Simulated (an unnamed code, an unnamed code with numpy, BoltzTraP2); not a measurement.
**Strain and the band edges of SrO**

Aim: how do the band edges of SrO move and split under small strains? The cell was relaxed beforehand at this level; its volume lies 6.0 % under that of the starting entry.

Main program and level: unnamed code; DFT LDA, scalar-relativistic, plane waves, PAW.

This is a report of a sequence of runs, with most program output left out.

## Step 1: Starting point

The structure is hexagonal, space group P6_3/mmc (No. 194). The conventional cell has a = 4.189 Å, b = 4.189 Å, c = 5.050 Å, α = 90.00°, β = 90.00°, γ = 120.00°. Nearest to Sr lie 5 O at 2.42 to 2.52 Å. Nearest to O lie 5 Sr at 2.42 to 2.52 Å. Farther neighbours and most contacts between anions are not listed.

## Step 2: Tighter thresholds

The runs that follow take small differences, which need a base closer to rest than an ordinary relaxation gives.

input.yaml reads:

```yaml
crystal:
  lattice:
    - [4.1893905097, 0.0, 0.0]
    - [-2.0946952549, 3.6281186078, 0.0]
    - [0.0, 0.0, 5.0496965389]
  atoms:
    - { symbol: Sr, position: [0.3333333333, 0.6666666667, 0.9374911962] }
    - { symbol: Sr, position: [0.6666666667, 0.3333333333, 0.4374911962] }
    - { symbol: O, position: [0.3333333333, 0.6666666667, 0.4375088038] }
    - { symbol: O, position: [0.6666666667, 0.3333333333, 0.9375088038] }
kpoints:
  mp_grid: { grid: [9, 9, 6] }
hamiltonian:
  xc: lda
scf:
  occupations: { method: fixed }
output:
  forces: true
  stress: true
  eigenvalues: true
relax:
  adjacent_minimum: "off"
  f_tol: 0.001
  max_steps: 60
  cell: { stress_tol: 0.01 }
```

Started as:

```sh
$ dft run input.yaml --threads 2 --pin off --max-ram 5120MiB --backend cpu --events-out ev --progress --plain --runs-dir out
```

Elapsed: 4.4 s, on 2 threads of Intel Xeon 6975P-C (Granite Rapids), shared host; peak memory 0.42 GiB; 8.5 s of CPU time.

Little changed from the start: no atom moved by 0.005 Å and no cell edge by 0.1 %.

This step gave:

| Item | Value |
| --- | --- |
| free energy | -8005.2838 eV |
| pressure | -6.46e-4 GPa |
| energy per atom | -2001.3209 eV |
| volume per atom | 19.19 Å³ |
| VBM k | 0, 0, 0 |
| CBM k | 0, 0, 0 |
| gap on the ground-state mesh | 2.637 eV |
| direct gap on the ground-state mesh | 2.637 eV |

## Step 3: Curvature at the band edges

Central differences along 13 directions give the curvature at each extremum. Two step lengths are used, which the caption names.

input.yaml reads:

```yaml
crystal:
  lattice:
    - [4.1891878002, 0.0, 0.0]
    - [-2.0945939001, 3.6279430562, 0.0]
    - [0.0, 0.0, 5.0495273071]
  atoms:
    - { symbol: Sr, position: [0.3333333333, 0.6666666667, 0.9375] }
    - { symbol: Sr, position: [0.6666666667, 0.3333333333, 0.4375] }
    - { symbol: O, position: [0.3333333333, 0.6666666667, 0.4375] }
    - { symbol: O, position: [0.6666666667, 0.3333333333, 0.9375] }
kpoints:
  mp_grid: { grid: [9, 9, 6] }
hamiltonian:
  xc: lda
scf:
  occupations: { method: gaussian, width: 0.01 }
  n_extra_bands: 10
output:
  eigenvalues: true
  eigenstates:
    kpoints:
      - [0.0, 0.0, 0.0]
      - [0.00533384, -0.00266692, 0.0]
      - [0.0, 0.004619241, 0.0]
      - [0.0, 0.0, 0.006429258]
      - [0.003771594, 0.001380499, 0.0]
      - [0.003771594, -0.005152093, 0.0]
      - [0.003771594, -0.001885797, 0.004546172]
      - [0.003771594, -0.001885797, -0.004546172]
      [... 204 more points cut here ...]
checkpoint:
  read: start.run
  write: ck
  compress: false
  write_wavefunctions: false
  write_every: 100000
```

The job ended after 4.6 s (2 threads; peak memory 0.48 GiB).

Numbers from this step:

* gap: 2.637 eV
* least direct gap at the extrema: 2.637 eV

Principal masses from central differences at 0.008 and 0.03 1/Å; none where several bands meet, where no mass tensor could be fitted or where the gap at the point is too small for a parabola. Band extrema:

```csv
band,point,k1,k2,k3,valleys in the zone,degeneracy,E - E_VBM (eV),direct gap there (eV),m1 (m_e),m2 (m_e),m3 (m_e),DOS mass of one valley (m_e),conductivity mass (m_e),non-parabolicity (1/eV)
conduction,Γ,0,0,0,1,1,2.637,2.637,0.355,0.355,0.474,0.391,0.387,-
conduction,K,0.3333,0.3333,0,2,1,3.562,3.597,0.55,0.687,0.687,0.638,0.635,-
valence,Γ,0,0,0,1,1,0,2.637,0.314,3.92,3.92,1.69,0.813,-
valence,K,0.3333,0.3333,0,2,1,-0.0346,3.597,1.61,1.61,1.81,1.67,1.67,-
```

The refined gap is 2.637 eV, within a few meV of the value on the ground-state mesh.

## Step 4: Strained cell: uniform, +0.5 %

Uniform scaling of the cell gives the volume potentials and the stiffness against it.

The cell differs from the one that the last finished run ended in (a 4.189 → 4.210 Å, b 4.189 → 4.210 Å, c 5.050 → 5.075 Å).

input.yaml reads:

```yaml
crystal:
  lattice:
    - [4.2101337392, 0.0, 0.0]
    - [-2.1050668696, 3.6460827715, 0.0]
    - [0.0, 0.0, 5.0747749436]
  atoms:
    - { symbol: Sr, position: [0.3333333333, 0.6666666667, 0.9375] }
    - { symbol: Sr, position: [0.6666666667, 0.3333333333, 0.4375] }
    - { symbol: O, position: [0.3333333333, 0.6666666667, 0.4375] }
    - { symbol: O, position: [0.6666666667, 0.3333333333, 0.9375] }
kpoints:
  mp_grid: { grid: [6, 6, 4] }
hamiltonian:
  xc: lda
scf:
  occupations: { method: gaussian, width: 0.01 }
  n_extra_bands: 7
output:
  forces: true
  stress: true
  eigenvalues: true
  eigenstates: { kpoints: [[0.0, 0.0, 0.0], [0.0, 0.0, 0.0]] }
  write_potential: true
  volumetric_format: npy
```

Wall time 0.91 s (2 threads); peak memory 0.38 GiB; 1.6 s of CPU time.

A gap read on the k-mesh alone can miss the band edges.

From the run's Fermi level; bands 1 to 16 are filled. Levels at the listed points:

```csv
k1,k2,k3,band 14 (eV),band 15 (eV),band 16 (eV),band 17 (eV),band 18 (eV),band 19 (eV)
0,0,0,-2.201,-1.522,-1.296,1.296,4.85,4.85
0,0,0,-2.201,-1.522,-1.296,1.296,4.85,4.85
```

The pressure is -1.21 GPa.

## Step 5: Strained cell: uniform, -0.5 %

The same strain reversed: the difference of the two runs gives the linear term.

The cell differs from the one that the last finished run ended in (a 4.210 → 4.168 Å, b 4.210 → 4.168 Å, c 5.075 → 5.024 Å).

Changes to input.yaml since step 4:

```diff
@@ -2,5 +2,5 @@
   lattice:
-    - [4.2101337392, 0.0, 0.0]
-    - [-2.1050668696, 3.6460827715, 0.0]
-    - [0.0, 0.0, 5.0747749436]
+    - [4.1682418612, 0.0, 0.0]
+    - [-2.0841209306, 3.6098033409, 0.0]
+    - [0.0, 0.0, 5.0242796705]
   atoms:
```

Elapsed: 0.83 s, on 2 threads; peak memory 0.37 GiB.

From the run's Fermi level; bands 1 to 16 are filled. Levels at the listed points:

```csv
k1,k2,k3,band 14 (eV),band 15 (eV),band 16 (eV),band 17 (eV),band 18 (eV),band 19 (eV)
0,0,0,-2.267,-1.502,-1.341,1.341,4.869,4.869
0,0,0,-2.267,-1.502,-1.341,1.341,4.869,4.869
```

The pressure is 1.30 GPa.

The run ends at a pressure of 1.30 GPa.

## Step 6: Strained cell: along x, +0.5 %

A stretch along x gives the potentials and stresses for that axis.

The cell differs from the one that the last finished run ended in (a 4.168 → 4.210 Å, b 4.168 → 4.194 Å, c 5.024 → 5.050 Å).

Changes to input.yaml since step 5:

```diff
@@ -2,5 +2,5 @@
   lattice:
-    - [4.1682418612, 0.0, 0.0]
-    - [-2.0841209306, 3.6098033409, 0.0]
-    - [0.0, 0.0, 5.0242796705]
+    - [4.2101337392, 0.0, 0.0]
+    - [-2.1050668696, 3.6279430562, 0.0]
+    - [0.0, 0.0, 5.0495273071]
   atoms:
@@ -24 +24,5 @@
   volumetric_format: npy
+relax:
+  adjacent_minimum: "off"
+  f_tol: 0.002
+  max_steps: 30
```

Wall time 4.4 s (2 threads); peak memory 0.41 GiB; 8.3 s of CPU time.

No atom moved by 0.005 Å in the relaxation.

From the run's Fermi level; bands 1 to 16 are filled. Levels at the listed points:

```csv
k1,k2,k3,band 14 (eV),band 15 (eV),band 16 (eV),band 17 (eV),band 18 (eV),band 19 (eV)
0,0,0,-2.223,-1.507,-1.306,1.306,4.83,4.866
0,0,0,-2.223,-1.507,-1.306,1.306,4.83,4.866
```

## Step 7: Strained cell: along x, -0.5 %

The opposite sign, so that central differences cancel the even orders.

The cell differs from the one that the last finished run ended in (a 4.210 → 4.168 Å, b 4.194 → 4.184 Å, γ 120.1 → 119.9°).

Changes to input.yaml since step 6:

```diff
@@ -2,4 +2,4 @@
   lattice:
-    - [4.2101337392, 0.0, 0.0]
-    - [-2.1050668696, 3.6279430562, 0.0]
+    - [4.1682418612, 0.0, 0.0]
+    - [-2.0841209306, 3.6279430562, 0.0]
     - [0.0, 0.0, 5.0495273071]
```

Wall time 4 s (2 threads); peak memory 0.41 GiB; 7.7 s of CPU time.

Hardly anything moved in the relaxation; the energy changed by under 0.2 meV an atom.

From the run's Fermi level; bands 1 to 16 are filled. Levels at the listed points:

```csv
k1,k2,k3,band 14 (eV),band 15 (eV),band 16 (eV),band 17 (eV),band 18 (eV),band 19 (eV)
0,0,0,-2.244,-1.519,-1.331,1.331,4.853,4.89
0,0,0,-2.244,-1.519,-1.331,1.331,4.853,4.89
```

## Step 8: Strained cell: along z, +0.5 %

A stretch along z gives the potentials and stresses for that axis.

The cell differs from the one that the last finished run ended in (a 4.168 → 4.189 Å, c 5.050 → 5.075 Å; other edges change by under 0.2 %).

input.yaml, the sections that differ from step 7:

```yaml
crystal:
  lattice:
    - [4.1891878002, 0.0, 0.0]
    - [-2.0945939001, 3.6279430562, 0.0]
    - [0.0, 0.0, 5.0747749436]
  atoms:
    - { symbol: Sr, position: [0.3333333333, 0.6666666667, 0.9375] }
    - { symbol: Sr, position: [0.6666666667, 0.3333333333, 0.4375] }
    - { symbol: O, position: [0.3333333333, 0.6666666667, 0.4375] }
    - { symbol: O, position: [0.6666666667, 0.3333333333, 0.9375] }
# kpoints, hamiltonian, scf, output: as in step 7
# relax: removed
```

Wall time 0.82 s (2 threads); peak memory 0.37 GiB.

From the run's Fermi level; bands 1 to 16 are filled. Levels at the listed points:

```csv
k1,k2,k3,band 14 (eV),band 15 (eV),band 16 (eV),band 17 (eV),band 18 (eV),band 19 (eV)
0,0,0,-2.223,-1.534,-1.321,1.321,4.873,4.873
0,0,0,-2.223,-1.534,-1.321,1.321,4.873,4.873
```

At this level the gap is 2.64 eV on the k-mesh of the self-consistent run, which can miss the band edges.

## Step 9: Strained cell: along z, -0.5 %

The cell differs from the one that the last finished run ended in (c 5.075 → 5.024 Å).

Changes to input.yaml since step 8:

```diff
@@ -4,3 +4,3 @@
     - [-2.0945939001, 3.6279430562, 0.0]
-    - [0.0, 0.0, 5.0747749436]
+    - [0.0, 0.0, 5.0242796705]
   atoms:
```

Wall time 0.88 s (2 threads); peak memory 0.37 GiB; 1.6 s of CPU time.

From the run's Fermi level; bands 1 to 16 are filled. Levels at the listed points:

```csv
k1,k2,k3,band 14 (eV),band 15 (eV),band 16 (eV),band 17 (eV),band 18 (eV),band 19 (eV)
0,0,0,-2.246,-1.491,-1.316,1.316,4.846,4.846
0,0,0,-2.246,-1.491,-1.316,1.316,4.846,4.846
```

The run ends at a pressure of 0.47 GPa.

## Step 10: Deformation potentials

Levels of different cells share no zero. Differences between bands need none; single edges are taken against the potential at the nuclei and a deep semicore band.

This step: DFT LDA, scalar-relativistic, plane waves, PAW (unnamed code with numpy post-processing).

Numbers from this step:

```
conduction volume potential             : 0.922 eV, from the deepest semicore band
valence volume potential                : 3.88 eV, from the deepest semicore band
longitudinal constants                  : 108.1, 108.1, 184.4 GPa, along x, y and z of the run's Cartesian frame, ions relaxed
modulus for uniform scaling (Voigt)     : 83.8 GPa
bulk modulus                            : 83.3 GPa
volume deformation potential of the gap : -2.959 eV, dE_gap/dlnV
pressure coefficient of the gap         : 39.2 meV/GPa
```

Central differences at +-0.005; hydro per unit volume strain; mean over a degenerate set; potential at the nuclei: smooth potential under a Gaussian of 0.2 Å, mean over atoms; neither reference gives absolute potentials. Deformation, by row:

```csv
strain,band,point,kx (Å⁻¹),ky (Å⁻¹),kz (Å⁻¹),"dE/d(strain), from the electrostatic potential at the nuclei (eV)",the same from the deepest semicore band (eV),lowest branch less the mean (eV),highest branch less the mean (eV)
hydro,conduction,Γ,0,0,0,-0.03,0.922,-,-
hydro,valence,Γ,0,0,0,2.928,3.88,-,-
xx,conduction,Γ,0,0,0,-0.719,0.364,-,-
xx,valence,Γ,0,0,0,4.204,5.287,-,-
zz,conduction,Γ,0,0,0,1.333,2.033,-,-
zz,valence,Γ,0,0,0,0.366,1.066,-,-
```

One per cent more volume, by uniform scaling, moves the gap of 2.64 eV by -30 meV.

## Step 11: Outcome

```yaml
conduction_volume_potential: 0.922 eV, from the deepest semicore band
valence_volume_potential: 3.88 eV, from the deepest semicore band
longitudinal_constants: 108.1, 108.1, 184.4 GPa, along x, y and z of the run's Cartesian frame, ions relaxed
modulus_for_uniform_scaling_voigt: 83.8 GPa
bulk_modulus: 83.3 GPa
volume_deformation_potential_of_the_gap: -2.959 eV, dE_gap/dlnV
pressure_coefficient_of_the_gap: 39.2 meV/GPa
```

The gap changes by -2.96 eV per unit of uniform volume strain, and by 39 meV per GPa of hydrostatic pressure. Uniform shrinking of the cell opens the gap. Pressure strains the axes unevenly, so the pressure coefficient follows from the strain along each axis and is not the volume potential over the bulk modulus. Differences between bands need no reference. Shifts of a single edge depend on the reference, and neither one used here is absolute. Spin–orbit coupling is left out, which can shift and split bands of the heavier elements. Heavy hole masses rest on level differences of a few meV, which the changing plane-wave count disturbs at this cutoff; they can be off by a quarter. Below cubic symmetry pressure strains the axes unequally, so the pressure coefficient is built from the potentials along the axes and differs from −a/B.

[Launcher and loader lines and one remark on files are left out of these logs.]

[Logs are printed without paths, hosts, clocks, repeated set-up lines and the standing remarks that a program may print on its own settings, such as how far it seeks lower states.]

[Hosts, paths, dates, database ids (printed as entryN), source tags and the programs' standing remarks are cut or masked in the printed files.]
